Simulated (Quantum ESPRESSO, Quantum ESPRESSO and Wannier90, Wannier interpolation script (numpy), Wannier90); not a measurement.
# Strain and the Hall conductivities of Au

Aim: follow the Hall conductivities of Au as the cell is strained.

Program: Quantum ESPRESSO and Wannier90. Level of theory: PBE, plane waves, spinors with spin–orbit coupling; Wannier interpolation. Results are calculated unless marked as measured.

The database entry behind the starting cell differs from later determinations by our own check (0.1 to 0.3 % short, probably kX units), so it need not match the best structure at ambient conditions.

## Step 1: Set-up

Symmetry: Fm-3m, No. 225, cubic system. Conventional cell: a = 4.070 Å, b = 4.070 Å, c = 4.070 Å, α = 90.00°, β = 90.00°, γ = 90.00°. Au has 12 Au at 2.88 Å nearest.

The cell is taken from the Crystallography Open Database. 

## Step 2: Self-consistent run, Quantum ESPRESSO

A spin Hall current needs spin–orbit coupling here, so the states are spinors from the start. The run fixes the density and the energy scale for the windows of the Wannier step.

The input, scf.in:

```
&control
  calculation = 'scf', prefix = 'w', outdir = './tmp', pseudo_dir = './pseudo'
/
&system
  ibrav = 0, nat = 1, ntyp = 1
  ecutwfc = 65
  occupations = 'smearing', smearing = 'fd', degauss = 0.003675
  nbnd = 29
  noncolin = .true., lspinorb = .true.
/
&electrons
  conv_thr = 1e-09, mixing_beta = 0.4, mixing_mode = 'plain', electron_maxstep = 100
/
CELL_PARAMETERS angstrom
 0.00000000 2.03500000 2.03500000
 2.03500000 0.00000000 2.03500000
 2.03500000 2.03500000 0.00000000
ATOMIC_SPECIES
 Au 1.0 Au.upf
ATOMIC_POSITIONS crystal
 Au 0.00000000 0.00000000 0.00000000
K_POINTS automatic
 9 9 9 0 0 0
```

The run is started by

```sh
OMP_NUM_THREADS=1 mpirun -n 4 pw.x -nk 4 -in scf.in > scf.out
```

The program printed:

```text
[excerpt: banner, timings and solver notes left out]
Program PWSCF v.7.5 starts
     bravais-lattice index     =            0
     lattice parameter (alat)  =       5.4385  a.u.
     unit-cell volume          =     113.7417 (a.u.)^3
     number of atoms/cell      =            1
     number of atomic types    =            1
     number of electrons       =        19.00
     number of Kohn-Sham states=           29
[...]
Called by electrons:
     Called by c_bands:
     Called by *egterg:
     Called by h_psi:
                                        0.00s GPU  (     310 calls)
     General routines
     Parallel routines
=------------------------------------------------------------------------------=
   JOB DONE.
=------------------------------------------------------------------------------=
=------------------------------------------------------------------------------=
   JOB DONE.
=------------------------------------------------------------------------------=
[key lines of the parts left out:]
!    total energy              =    -295.40761274 Ry
the Fermi energy is    20.9405 ev
convergence has been achieved in   8 iterations
```

Run time: 7.8 s. Hardware: 4 MPI ranks of Intel Xeon 6975P-C (Granite Rapids), shared host; 30 s of CPU time.

Read from the output:

- Fermi energy: 20.94 eV

The run, held to time reversal, converged; its Fermi energy lies at 20.94 eV on this program's zero.

## Step 3: States on the Wannier mesh

This interface needs every point of a uniform mesh, without symmetry, and many empty states for the outer window.

The input, nscf.in:

```
&control
  calculation = 'nscf', prefix = 'w', outdir = './tmp', pseudo_dir = './pseudo', verbosity = 'low'
/
&system
  ibrav = 0, nat = 1, ntyp = 1
  ecutwfc = 65
  occupations = 'smearing', smearing = 'fd', degauss = 0.003675
  nbnd = 46
  noncolin = .true., lspinorb = .true.
  nosym = .true., noinv = .true.
/
&electrons
  conv_thr = 1e-09, mixing_beta = 0.4, mixing_mode = 'plain', electron_maxstep = 100, diago_full_acc = .true.
/
CELL_PARAMETERS angstrom
 0.00000000 2.03500000 2.03500000
 2.03500000 0.00000000 2.03500000
 2.03500000 2.03500000 0.00000000
ATOMIC_SPECIES
 Au 1.0 Au.upf
ATOMIC_POSITIONS crystal
 Au 0.00000000 0.00000000 0.00000000
K_POINTS crystal
216
 0.0000000000 0.0000000000 0.0000000000 0.00462963
 0.0000000000 0.0000000000 0.1666666667 0.00462963
 0.0000000000 0.0000000000 0.3333333333 0.00462963
 ... (the rest of the uniform mesh)
```

The run is started by

```sh
OMP_NUM_THREADS=1 mpirun -n 4 pw.x -nk 4 -in nscf.in > nscf.out
```

The program printed:

```text
[excerpt: banner, timings and solver notes left out]
[banner, memory and clock lines left out]
     bravais-lattice index     =            0
     lattice parameter (alat)  =       5.4385  a.u.
     unit-cell volume          =     113.7417 (a.u.)^3
     number of atoms/cell      =            1
     number of atomic types    =            1
     number of electrons       =        19.00
     number of Kohn-Sham states=           46
     kinetic-energy cutoff     =      65.0000  Ry
     charge density cutoff     =     260.0000  Ry
[...]
Dense  grid:     7991 G-vectors     FFT dimensions: (  27,  27,  27)
     The potential is recalculated from file :
     ./tmp/w.save/charge-density
     Starting wfcs are   20 randomized atomic wfcs +   26 random wfcs
     Band Structure Calculation
     End of band structure calculation
     Number of k-points >= 100: set verbosity='high' to print the bands.
     the Fermi energy is    21.0702 ev
     (compare with:    20.9405 eV, computed in scf)
     XML data file, pseudopotentials, collected wavefunctions
                                        0.00s GPU  (    1699 calls)
                                        0.00s GPU  (    1699 calls)
```

It took 42 s on 4 MPI ranks; 2.8 min of CPU time.

## Step 4: The interface to Wannier90

Overlaps between neighbouring points give spreads and the position operator; the spin matrices serve the spin current.

The input, pw2wan.in:

```
&inputpp
  outdir = './tmp', prefix = 'w', seedname = 'w'
  write_mmn = .true., write_amn = .true., write_spn = .true., spn_formatted = .true.
/
```

The run is started by

```sh
OMP_NUM_THREADS=1 mpirun -n 4 pw2wannier90.x -in pw2wan.in > pw2wannier90.out
```

The program printed:

```text
[excerpt: banner, timings and solver notes left out]
[banner, memory and clock lines left out]
     Reading nscf_save data
     ./tmp/w.save/
     IMPORTANT: XC functional enforced from input :
     Exchange-correlation= PBE
                           (   1   4   3   4   0   0   0)
     Any further DFT definition will be discarded
     Please, verify this is what you really want
     Reading collected, re-writing distributed wavefunctions
      Spin CASE ( non-collinear )
  Wannier mode is: standalone
  -----------------
  *** Reading nnkp
  -----------------
[...]
0.000000    0.000000    0.000000  1  1  1    1.000000
[... cut ...]
  *** Compute  A projections
  Number of local k points =      216
  AMN calculated
  ---------------
  *** Compute  M
  ---------------
  Number of local k points =      216
  MMN calculated
  ------------------
  *** Compute  Spin
  ------------------
  Number of local k points =      216
  SPIN calculated
  *** Orbital terms are not computed
  *** SHC terms are not computed
  ----------------
  *** Write bands
  ----------------
  *** Plot info is not printed
  *** Parity info is not printed
  ------------
  *** Stop pp
  ------------
     Internal routines:
     Internal routines:
```

Elapsed: 16 s, on 4 MPI ranks; 61 s of CPU time.

## Step 5: Wannier90

The subspace is chosen for smoothness across the zone with the frozen states kept; with no localisation steps the functions are the projections of the trial orbitals on that subspace.

The input, w.win:

```
num_wann = 18
num_bands = 38
exclude_bands = 1-8
dis_win_max = 58.09
dis_froz_max = 23.94
dis_num_iter = 40
dis_conv_tol = 1e-7
dis_mix_ratio = 0.8
num_iter = 0
conv_tol = 1e-6
conv_window = 4
num_print_cycles = 50
guiding_centres = true
spinors = true
spn_formatted = true
write_u_matrices = true
begin projections
f=0.000000,0.000000,0.000000:s;p;d
end projections
begin unit_cell_cart
ang
 0.00000000 2.03500000 2.03500000
 2.03500000 0.00000000 2.03500000
 2.03500000 2.03500000 0.00000000
end unit_cell_cart
begin atoms_frac
Au 0.00000000 0.00000000 0.00000000
end atoms_frac
mp_grid = 6 6 6
begin kpoints
 0.0000000000 0.0000000000 0.0000000000
 0.0000000000 0.0000000000 0.1666666667
 0.0000000000 0.0000000000 0.3333333333
 ... (the rest of the uniform mesh)
end kpoints
```

The run is started by

```sh
OMP_NUM_THREADS=1 mpirun -n 4 wannier90.x w > wannier90.out
```

The program printed:

```text
[excerpt: banners, tables of k-points and intermediate centres left out]
                                    SYSTEM
                                    ------
                              Lattice Vectors (Ang)
                    a_1     0.000000   2.035000   2.035000
                    a_2     2.035000   0.000000   2.035000
                    a_3     2.035000   2.035000   0.000000
                   Unit Cell Volume:      16.85479  (Ang^3)
                        Reciprocal-Space Vectors (Ang^-1)
                    b_1    -1.543780   1.543780   1.543780
[...]
 All done: wannier90 exiting
```

Wannier90's subspace iteration was stopped at its cap, which is common practice; the check of the interpolation is the first test of the model.

Numbers from this step:

```
gauge-invariant spread : 14.00 Å²
diagonal spread        : 0.001133 Å²
off-diagonal spread    : 10.16 Å²
total spread           : 24.17 Å²
```

Interpolated by postw90 (geninterp) along a path through the zone, the model misses the run's bands near the Fermi energy by 16 meV r.m.s. (46 meV at most).

## Step 6: Interpolation on dense meshes

The spin Berry curvature peaks sharply where spin–orbit coupling splits states near the Fermi energy, so the sum is repeated on finer meshes, and a temperature smooths the occupation step.

A script takes Wannier90's subspace and gauge as they are, with no iterations of its own, and reads the exact spin matrices. Pairs of states closer than 0.02 eV are damped in the spin and orbital sums (the key broadening serves the optics alone). Meshes are rounded to multiples of the Wannier mesh, and the results are averaged over the point group, which imposes its zeros and equalities. 

The input, berry.in:

```
seed = w
model = wannier90
reduce_mesh = true
fermi_energy = 20.94051
temperature = 300
threads = 4
electrons = 11
meshes = 42 42 42  90 90 90  132 132 132
outer_window = 10.84 58.09
frozen_window = 10.84 23.94
broadening = 0.1
```

The run is started by

```sh
python berry.py berry.in
```

The program printed:

```text
Wannier interpolation of Berry-phase quantities

 bands 38, functions 18, k-points 216 (6 6 6), neighbours 8
 states in the outer window: 32 to 36; frozen: 10 to 12
 subspace: Omega_I = 14.0043 A^2 [...]; least singular value of the projections 1.68e-01; [...]; share on the trial orbitals 0.9959
 total spread 24.1654 A^2
   n      centre (A)                     spread (A^2)
   1    0.0000    0.0000    0.0000     1.8629
   2    0.0000    0.0000    0.0000     1.8629
   3    0.0000    0.0000    0.0000     2.0963
   4    0.0000    0.0000    0.0000     2.0963
   5    0.0000    0.0000    0.0000     2.0963
   6    0.0000    0.0000    0.0000     2.0963
[...]
sums are averaged over 96 operations of the point group (48 with time reversal)
 Fermi level of the model for 11 electrons at 300 K: 21.1111 eV (+171 meV from the typed one)
 model ready after 4 s

 anomalous Hall conductivity at the Fermi level (S/cm)
   mesh            T = 0: yz          zx          xy    |  T: yz          zx          xy       seconds   points summed
   42   42   42          0.0         0.0         0.0  |         0.0         0.0         0.0      11.0     74088
   90   90   90          0.0         0.0         0.0  |         0.0         0.0         0.0       4.1     25920
  132  132  132          0.0         0.0         0.0  |         0.0         0.0         0.0      10.8     70848
 mesh 42 42 42: spin Hall z:xy x:yz y:zx     360.5     360.5     360.5; orbital    -806.2    -806.2    -806.2; Nernst   0.000   0.000   0.000
 mesh 90 90 90: spin Hall z:xy x:yz y:zx     360.2     360.2     360.2; orbital    -805.3    -805.3    -805.3; Nernst   0.000   0.000   0.000
 mesh 132 132 132: spin Hall z:xy x:yz y:zx     360.2     360.2     360.2; orbital    -805.7    -805.7    -805.7; Nernst   0.000   0.000   0.000
 largest part removed by the averaging on the shifted mesh 42 42 42 (noise of model and mesh): ahc 0, shc 0, ohc 1

 at the Fermi level, T = 300 K: states below 11.000, density of states 0.294 /eV a cell
[...]
plasma energies xx yy zz (eV):    8.718    8.718    8.718
[...]
spin Hall conductivity ((hbar/e) S/cm); rows current, columns field
   x         0.0        0.0        0.0
             0.0        0.0      360.2
             0.0     -360.2        0.0
   y         0.0        0.0     -360.2
             0.0        0.0        0.0
           360.2        0.0        0.0
   z         0.0      360.2        0.0
          -360.2        0.0        0.0
             0.0        0.0        0.0
 orbital (atom-centred) Hall conductivity ((hbar/e) S/cm); rows current, columns field
   x         0.0        0.0        0.0
             0.0        0.0     -805.7
             0.0      805.7        0.0
   y         0.0        0.0      805.7
             0.0        0.0        0.0
          -805.7        0.0        0.0
   z         0.0     -805.7        0.0
           805.7        0.0        0.0
             0.0        0.0        0.0
[...]
done after 30 s
```

It took 30 s on 4 threads; peak memory 0.26 GiB.

Counting electrons on the dense mesh moves the Fermi energy by +171 meV from the typed one; the mesh and smearing of the self-consistent run and the miss of the model all enter. All sums of the script use the moved value.

The model follows the run's bands within 1.5 eV of the Fermi energy to 16 meV r.m.s. and 46 meV at worst, inside the 50 and 400 meV that were set as limits.

On the meshes from coarse to fine the spin Hall component z:xy at 300 K reads 360, 360 and 360 (hbar/e) S/cm. The last step changes it by under 1 %, so at the Fermi energy the sum has settled for this model.

T = 300 K, mesh [132, 132, 132]. Spin Hall conductivity, z:xy = x:yz = y:zx against shift of the Fermi energy, zero at the neutral filling:

| shift of the Fermi energy (eV) | spin Hall conductivity, z:xy = x:yz = y:zx ((hbar/e) S/cm) |
| --- | --- |
| -1.50 | 1205 |
| -1.35 | 981 |
| -1.20 | 829 |
| -1.05 | 721 |
| -0.95 | 665 |
| -0.80 | 593 |
| -0.65 | 532 |
| -0.50 | 481 |
| -0.35 | 438 |
| -0.20 | 401 |
| -0.05 | 370 |
| 0.00 | 360 |
| 0.05 | 351 |
| 0.20 | 327 |
| 0.35 | 306 |
| 0.50 | 287 |
| 0.65 | 272 |
| 0.80 | 258 |
| 0.95 | 246 |
| 1.05 | 240 |
| 1.20 | 231 |
| 1.35 | 224 |
| 1.50 | 218 |

## Step 7: Self-consistent run, Quantum ESPRESSO

The cell is changed (axial strain +0.080, counted from the unstrained cell), and the chain is run anew.

The cell differs from the one that the last finished run ended in (a 2.878 → 2.944 Å, b 2.878 → 2.944 Å, c 2.878 → 2.769 Å, α 60.0 → 61.9°, β 60.0 → 61.9°, γ 60.0 → 56.1°).

Edit scf.in of step 2 so:

```diff
@@ -14,5 +14,5 @@
 CELL_PARAMETERS angstrom
- 0.00000000 2.03500000 2.03500000
- 2.03500000 0.00000000 2.03500000
- 2.03500000 2.03500000 0.00000000
+ 0.00000000 1.95817966 2.19780000
+ 1.95817966 0.00000000 2.19780000
+ 1.95817966 1.95817966 0.00000000
 ATOMIC_SPECIES
```

The run is started by

```sh
OMP_NUM_THREADS=1 mpirun -n 4 pw.x -nk 4 -in scf.in > scf.out
```

The program printed:

```text
[excerpt: banner, timings and solver notes left out]
[banner, memory and clock lines left out]
     bravais-lattice index     =            0
     lattice parameter (alat)  =       5.5626  a.u.
     unit-cell volume          =     113.7417 (a.u.)^3
     number of atoms/cell      =            1
     number of atomic types    =            1
     number of electrons       =        19.00
     number of Kohn-Sham states=           29
[...]
The total energy is F=E-TS. E is the sum of the following terms:
     one-electron contribution =     -81.23515009 Ry
     hartree contribution      =      51.67298810 Ry
     xc contribution           =     -50.72298933 Ry
     ewald contribution        =    -215.11931448 Ry
     convergence has been achieved in   8 iterations
     XML data file, charge density, pseudopotentials, collected wavefunctions
                                        0.00s GPU  (     604 calls)
                                        0.00s GPU  (     604 calls)
[key lines of the parts left out:]
!    total energy              =    -295.40460558 Ry
the Fermi energy is    21.1881 ev
```

The job ended after 14 s (4 MPI ranks).

Numbers from this step:

| Item | Value |
| --- | --- |
| Fermi energy | 21.19 eV |

The run, held to time reversal, converged; its Fermi energy lies at 21.19 eV on this program's zero.

## Step 8: Wannier90

Wannier90 is run for this member, with no localisation steps.

Edit w.win of step 5 so:

```diff
@@ -3,4 +3,4 @@
 exclude_bands = 1-8
-dis_win_max = 58.09
-dis_froz_max = 23.94
+dis_win_max = 59.17
+dis_froz_max = 24.19
 dis_num_iter = 40
@@ -21,5 +21,5 @@
 ang
- 0.00000000 2.03500000 2.03500000
- 2.03500000 0.00000000 2.03500000
- 2.03500000 2.03500000 0.00000000
+ 0.00000000 1.95817966 2.19780000
+ 1.95817966 0.00000000 2.19780000
+ 1.95817966 1.95817966 0.00000000
 end unit_cell_cart
```

The run is started by

```sh
OMP_NUM_THREADS=1 mpirun -n 4 wannier90.x w > wannier90.out
```

The program printed:

```text
[excerpt: banners, tables of k-points and intermediate centres left out]
                                    SYSTEM
                                    ------
                              Lattice Vectors (Ang)
                    a_1     0.000000   1.958180   2.197800
                    a_2     1.958180   0.000000   2.197800
                    a_3     1.958180   1.958180   0.000000
                   Unit Cell Volume:      16.85479  (Ang^3)
                        Reciprocal-Space Vectors (Ang^-1)
                    b_1    -1.604343   1.604343   1.429426
[...]
 All done: wannier90 exiting
```

Wannier90's subspace iteration was stopped at its cap, which is common practice; the check of the interpolation is the first test of the model.

This step gave:

```
gauge-invariant spread : 13.74 Å²
diagonal spread        : 0.001692 Å²
off-diagonal spread    : 9.889 Å²
total spread           : 23.63 Å²
```

Interpolated by postw90 (geninterp) along a path through the zone, the model misses the run's bands near the Fermi energy by 16 meV r.m.s. (58 meV at most).

[end of part 1 of 2]

[Logs and program files are shortened in this print: banners, set-up blocks, solver, clock and traceback lines can be left out without a mark of their own.]

[Logs are printed without paths, hosts, clocks, repeated set-up lines and the standing remarks that a program may print on its own settings, such as how far it seeks lower states.]

[Hosts, paths, dates, database ids (printed as entryN), source tags and the programs' standing remarks are cut or masked in the printed files.]

[Where a cell is said to come from a database of computed structures, the database is the Materials Project.]

[Lattice constants of own cells that a recipe calls measured were typed without a cited source.]
